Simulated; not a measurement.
# ZnS: what the settings do to the optical spectrum

Settings are changed, step by step, from a base run on ZnS. The cell comes from an older database entry, whose edges can differ from later determinations, mostly by under a per cent.

Calculated with an electronic-structure code; DFT, PBE, plane-wave PAW, default files, scalar-relativistic, independent-particle optical response without local fields.

Report form: the programs' logs are mostly left out.

The database entry behind the starting cell differs from later determinations by our own check (about 0.1 % short), so it need not match the best structure at ambient conditions.

### 1. Starting point

The structure is cubic, space group F-43m (No. 216). The conventional cell has a = 5.404 Å, b = 5.404 Å, c = 5.404 Å, α = 90.00°, β = 90.00°, γ = 90.00°. Nearest to Zn lie 4 S at 2.34 Å. Nearest to S lie 4 Zn at 2.34 Å. Farther neighbours and most contacts between anions are not listed.

Structure file:

```cif
data_structure
_symmetry_space_group_name_H-M 'F-43m'
_symmetry_Int_Tables_number 216
_cell_length_a 5.4040
_cell_length_b 5.4040
_cell_length_c 5.4040
_cell_angle_alpha 90.000
_cell_angle_beta 90.000
_cell_angle_gamma 90.000
_cell_volume 157.81
loop_
_atom_site_label
_atom_site_type_symbol
_atom_site_symmetry_multiplicity
_atom_site_Wyckoff_symbol
_atom_site_fract_x
_atom_site_fract_y
_atom_site_fract_z
_atom_site_occupancy
Zn1 Zn 4 c 0.25000 0.25000 0.25000 1
S1 S 4 a 0.00000 0.00000 0.00000 1
```

### 2. Spectrum

The spectrum is a sum over vertical transitions between filled and empty bands at the fixed density, so many empty bands are needed.

File input.yaml:

```yaml
crystal:
  lattice:
    - [0.0, 2.702, 2.702]
    - [2.702, 0.0, 2.702]
    - [2.702, 2.702, 0.0]
  atoms:
    - { symbol: Zn, position: [0.75, 0.75, 0.75] }
    - { symbol: S, position: [0.0, 0.0, 0.0] }
kpoints:
  mp_grid: { grid: [7, 7, 7] }
scf:
  occupations: { method: fixed }
hamiltonian:
  xc: pbe
  pseudopotentials: { kind: paw }
output:
  optics:
    e_range: [0, 20]
    de: 0.05
    sigma: 0.1
    nscf_kmesh: { grid: [10, 10, 10] }
    bands: { spectra_wanted_up_to: 20 }
```

The run is started by

```console
$ dft run input.yaml --threads 4 --pin off --max-ram 8192MiB --backend cpu --events-out ev --progress --plain --runs-dir out
```

Run time: 6.3 s. Hardware: 4 threads of Arm Neoverse V2, shared host; peak memory 0.56 GiB.

Read-outs, printed or worked out from the files:

| Quantity | Value |
| --- | --- |
| electronic dielectric constant ε∞, mean over x, y and z (by symmetry where fewer were run) | 6.305 |
| absorption onset, first axis (α over 10⁴ cm⁻¹, or the direct gap if that lies higher) | 2.145 eV |
| main peak of Im epsilon, first axis | 5.940 eV |
| photocurrent from vertical transitions in a film 500 nm thick on a perfect mirror (two passes), AM1.5G, no front reflection, all carriers collected | 11.35 mA/cm² |
| least direct gap on the mesh | 2.109 eV |
| bands summed | 30 |
| spectra valid up to | 31.49 eV |
| program's estimate of the k-sum error in Im epsilon | 0.09 % |
| electrons in the f-sum | 8.927 |

The Im ε, any direction has structure finer than the step of the table below, so its rows give means over 1 eV, whole bins alone (the curve runs from 0 to 20 eV). Peaks (eV: height): 6.0: 21.8, 7.4: 10.6.

Table of Im ε, any direction by photon energy; means over each step:

| photon energy (eV) | Im ε, any direction |
| --- | --- |
| 1 | 0 |
| 2 | 0.233 |
| 3 | 1.24 |
| 4 | 4.00 |
| 5 | 5.55 |
| 6 | 13.1 |
| 7 | 7.84 |
| 8 | 7.35 |
| 9 | 3.81 |
| 10 | 2.60 |
| 11 | 2.10 |
| 12 | 1.56 |
| 13 | 1.12 |
| 14 | 0.855 |
| 15 | 0.552 |
| 16 | 0.456 |
| 17 | 0.440 |
| 18 | 0.390 |
| 19 | 0.432 |

### 3. Static response with local fields, r2SCAN

Perturbation theory gives the static response with local fields and the functional's kernel, and it needs no empty bands.

This step: DFT, r2SCAN, plane-wave PAW, default files, scalar-relativistic, static field response by perturbation theory with local fields.

input.yaml, the sections that differ from step 2:

```yaml
hamiltonian:
  xc: r2scan
  pseudopotentials: { kind: paw }
dielectric: {}
# crystal, kpoints, scf: as in step 2
# output: removed
```

The job ended after 20 s (4 threads; peak memory 0.75 GiB).

This step gave:

| Item | Value |
| --- | --- |
| electronic dielectric constant ε∞, mean over x, y and z (by symmetry where fewer were run) | 5.429 |

ε∞ with local fields:

```
5.43 0.00 0.00
0.00 5.43 0.00
0.00 0.00 5.43
```

Diagonal elements. Born, by row:

| atom | Z*xx (e) | Z*yy (e) | Z*zz (e) |
| --- | --- | --- | --- |
| Zn1 | 1.998 | 1.998 | 1.998 |
| S2 | -1.998 | -1.998 | -1.998 |

The ε∞ with local fields is isotropic, 5.43.

### 4. Norm-conserving files

Norm-conserving potentials need a higher cutoff and treat the core region otherwise than PAW, so they check the potentials.

This step: DFT, PBE, plane waves, norm-conserving files, scalar-relativistic, independent-particle optical response without local fields.

input.yaml, the sections that differ from step 3:

```yaml
hamiltonian:
  xc: pbe
  pseudopotentials: { kind: nc }
output:
  optics:
    e_range: [0, 20]
    de: 0.05
    sigma: 0.1
    nscf_kmesh: { grid: [10, 10, 10] }
    bands: { spectra_wanted_up_to: 20 }
# crystal, kpoints, scf: as in step 3
# dielectric: removed
```

Run time: 16 s. Hardware: 4 threads; peak memory 0.81 GiB; 61 s of CPU time.

Numbers from this step:

* electronic dielectric constant ε∞, mean over x, y and z (by symmetry where fewer were run): 6.325
* absorption onset, first axis (α over 10⁴ cm⁻¹, or the direct gap if that lies higher): 2.148 eV
* main peak of Im epsilon, first axis: 5.943 eV
* photocurrent from vertical transitions in a film 500 nm thick on a perfect mirror (two passes), AM1.5G, no front reflection, all carriers collected: 11.28 mA/cm²
* least direct gap on the mesh: 2.113 eV
* bands summed: 34
* spectra valid up to: 31.50 eV
* program's estimate of the k-sum error in Im epsilon: 0.1 %
* electrons in the f-sum: 9.486

The Im ε has structure finer than the step of the table below, so its rows give means over 0.5 eV, whole bins alone (the curve runs from 0 to 20 eV). Peaks (eV: height): base run 5.95: 21.8, 7.40: 10.6; norm-conserving files 5.95: 21.8, 7.40: 10.7.

The runs together. The Im ε by photon energy; means over each step:

| photon energy (eV) | base run | norm-conserving files |
| --- | --- | --- |
| 1.5 | 0 | 0 |
| 2.0 | 0.115 | 0.111 |
| 2.5 | 0.823 | 0.817 |
| 3.0 | 1.23 | 1.22 |
| 3.5 | 1.73 | 1.72 |
| 4.0 | 3.81 | 3.76 |
| 4.5 | 6.18 | 6.17 |
| 5.0 | 5.41 | 5.40 |
| 5.5 | 6.90 | 6.84 |
| 6.0 | 16.7 | 16.7 |
| 6.5 | 9.48 | 9.52 |
| 7.0 | 6.71 | 6.71 |
| 7.5 | 9.34 | 9.35 |
| 8.0 | 7.51 | 7.58 |
| 8.5 | 5.07 | 5.13 |
| 9.0 | 3.81 | 3.85 |
| 9.5 | 2.79 | 2.81 |
| 10.0 | 2.49 | 2.50 |
| 10.5 | 2.80 | 2.82 |
| 11.0 | 2.03 | 2.06 |
| 11.5 | 1.59 | 1.60 |
| 12.0 | 1.58 | 1.60 |
| 12.5 | 1.36 | 1.38 |
| 13.0 | 1.09 | 1.11 |
| 13.5 | 1.06 | 1.08 |
| 14.0 | 0.864 | 0.880 |
| 14.5 | 0.615 | 0.629 |
| 15.0 | 0.548 | 0.560 |
| 15.5 | 0.512 | 0.525 |
| 16.0 | 0.438 | 0.450 |
| 16.5 | 0.451 | 0.465 |
| 17.0 | 0.447 | 0.462 |
| 17.5 | 0.407 | 0.421 |
| 18.0 | 0.407 | 0.421 |
| 18.5 | 0.343 | 0.353 |
| 19.0 | 0.455 | 0.465 |
| 19.5 | 0.443 | 0.460 |

ε∞ goes from 6.30 to 6.32, the least direct gap stays at 2.11 eV, the onset hardly moves (2.145 to 2.148 eV) and the main peak stays at 5.94 eV, at 2.5 times the base run's time.

### 5. Summary of results

```
electronic dielectric constant ε∞, mean over x, y and z (by symmetry where fewer were run) (independent particles)                                  : 6.30
absorption onset, first axis (α over 10⁴ cm⁻¹, or the direct gap if that lies higher)                                                               : 2.14 eV
main peak of Im epsilon, first axis                                                                                                                 : 5.94 eV
photocurrent from vertical transitions in a film 500 nm thick on a perfect mirror (two passes), AM1.5G, no front reflection, all carriers collected : 11.3 mA/cm²
electronic dielectric constant ε∞, mean over x, y and z (by symmetry where fewer were run) (static response with local fields, r2SCAN)              : 5.43
```

What this shows: ε∞ changes by under 1 % in “norm-conserving files”. The absorption coefficient passes 10⁴ cm⁻¹ at 2.14 eV, inside the visible range. In the base spectrum excitons and phonon-assisted transitions are missing, and so are local fields; PBE gaps are as a rule too small, which pulls the onset down and ε∞ up. In the base run ε includes the program's bounded estimate of what the bands above those summed add.

[Logs are printed without paths, hosts, clocks, repeated set-up lines and the standing remarks that a program may print on its own settings, such as how far it seeks lower states.]

[Hosts, paths, dates, database ids (printed as entryN), source tags and the programs' standing remarks are cut or masked in the printed files.]
